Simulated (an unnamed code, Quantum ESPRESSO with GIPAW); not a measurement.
# C_Q, η_Q and the second-order shift of 45Sc in BaScO2F

A plane-wave PAW calculation (PBEsol, the unnamed code) gives this electric field gradient, in 10²¹ V/m² and Cartesian axes, at one Sc site of BaScO2F (atom 2; ScF2O4; site symmetry 4/mmm):

```
     -3.6826        0.0000        0.0000
      0.0000       -3.6826        0.0000
      0.0000        0.0000        7.3652
```

45Sc has spin 7/2, Q = -0.22 barn and |γ|/2π = 10.3590 MHz/T. The cell is the P4/mmm form of a database entry, static and at 0 K, with no spin-orbit coupling beside its heavy atoms. 

**Task.** Find C_Q, η_Q and ν_Q, and the shift and width of the central transition under fast MAS at 11.7 T and 18.8 T.

1. The tensor is symmetric and traceless. Its eigenvalues, ordered by size, are V_xx = -3.6826, V_yy = -3.6826 and V_zz = 7.3652.

2. η_Q = (V_xx − V_yy)/V_zz = 0.000.

3. C_Q = eQV_zz/h. One unit of 10²¹ V/m² with one barn gives 24.18 MHz, so C_Q = 24.18 × −0.22 × 7.3652 = -39.180 MHz. A spectrum shows its size, not its sign.

4. ν_Q = 3C_Q/[2I(2I−1)] = 2.799 MHz in size, and P_Q = |C_Q|√(1 + η²/3) = 39.180 MHz.

5. The resonances lie at ν0 = 121.20 and 194.75 MHz, so ν_Q/ν0 is 0.023 at most and second order holds. The centre of gravity moves by δ_Q = −(3/40)(P_Q/ν0)² F × 10⁶ ppm, with F = [I(I+1) − 3/4]/[I²(2I−1)²] = 0.03401: -267 ppm at 11.7 T and -103 ppm at 18.8 T.

6. Summing the second-order term over orientations gives a full width of 571 ppm (69 kHz) and 221 ppm (43 kHz). In ppm both fall as 1/B²: (11.7/18.8)² = 0.387. The spinning rate must pass the static width for this shape to show cleanly.

Run time: 1.6 s on 4 threads of Arm Neoverse V1, shared host (unnamed code, SCF and fields at the nuclei, PBEsol, BaScO2F, 5 atoms, k-mesh 5×5×5, cutoff 420 eV).

[Banner, clock, file and message-heading lines were taken out of the pw.x and gipaw.x logs.]

[Logs are printed without paths, hosts, clocks, repeated set-up lines and the standing remarks that a program may print on its own settings, such as how far it seeks lower states.]

[Hosts, paths, dates, database ids (printed as entryN), source tags and the programs' standing remarks are cut or masked in the printed files.]

[This study's Quantum ESPRESSO runs used a patched development version (8.0dev).]
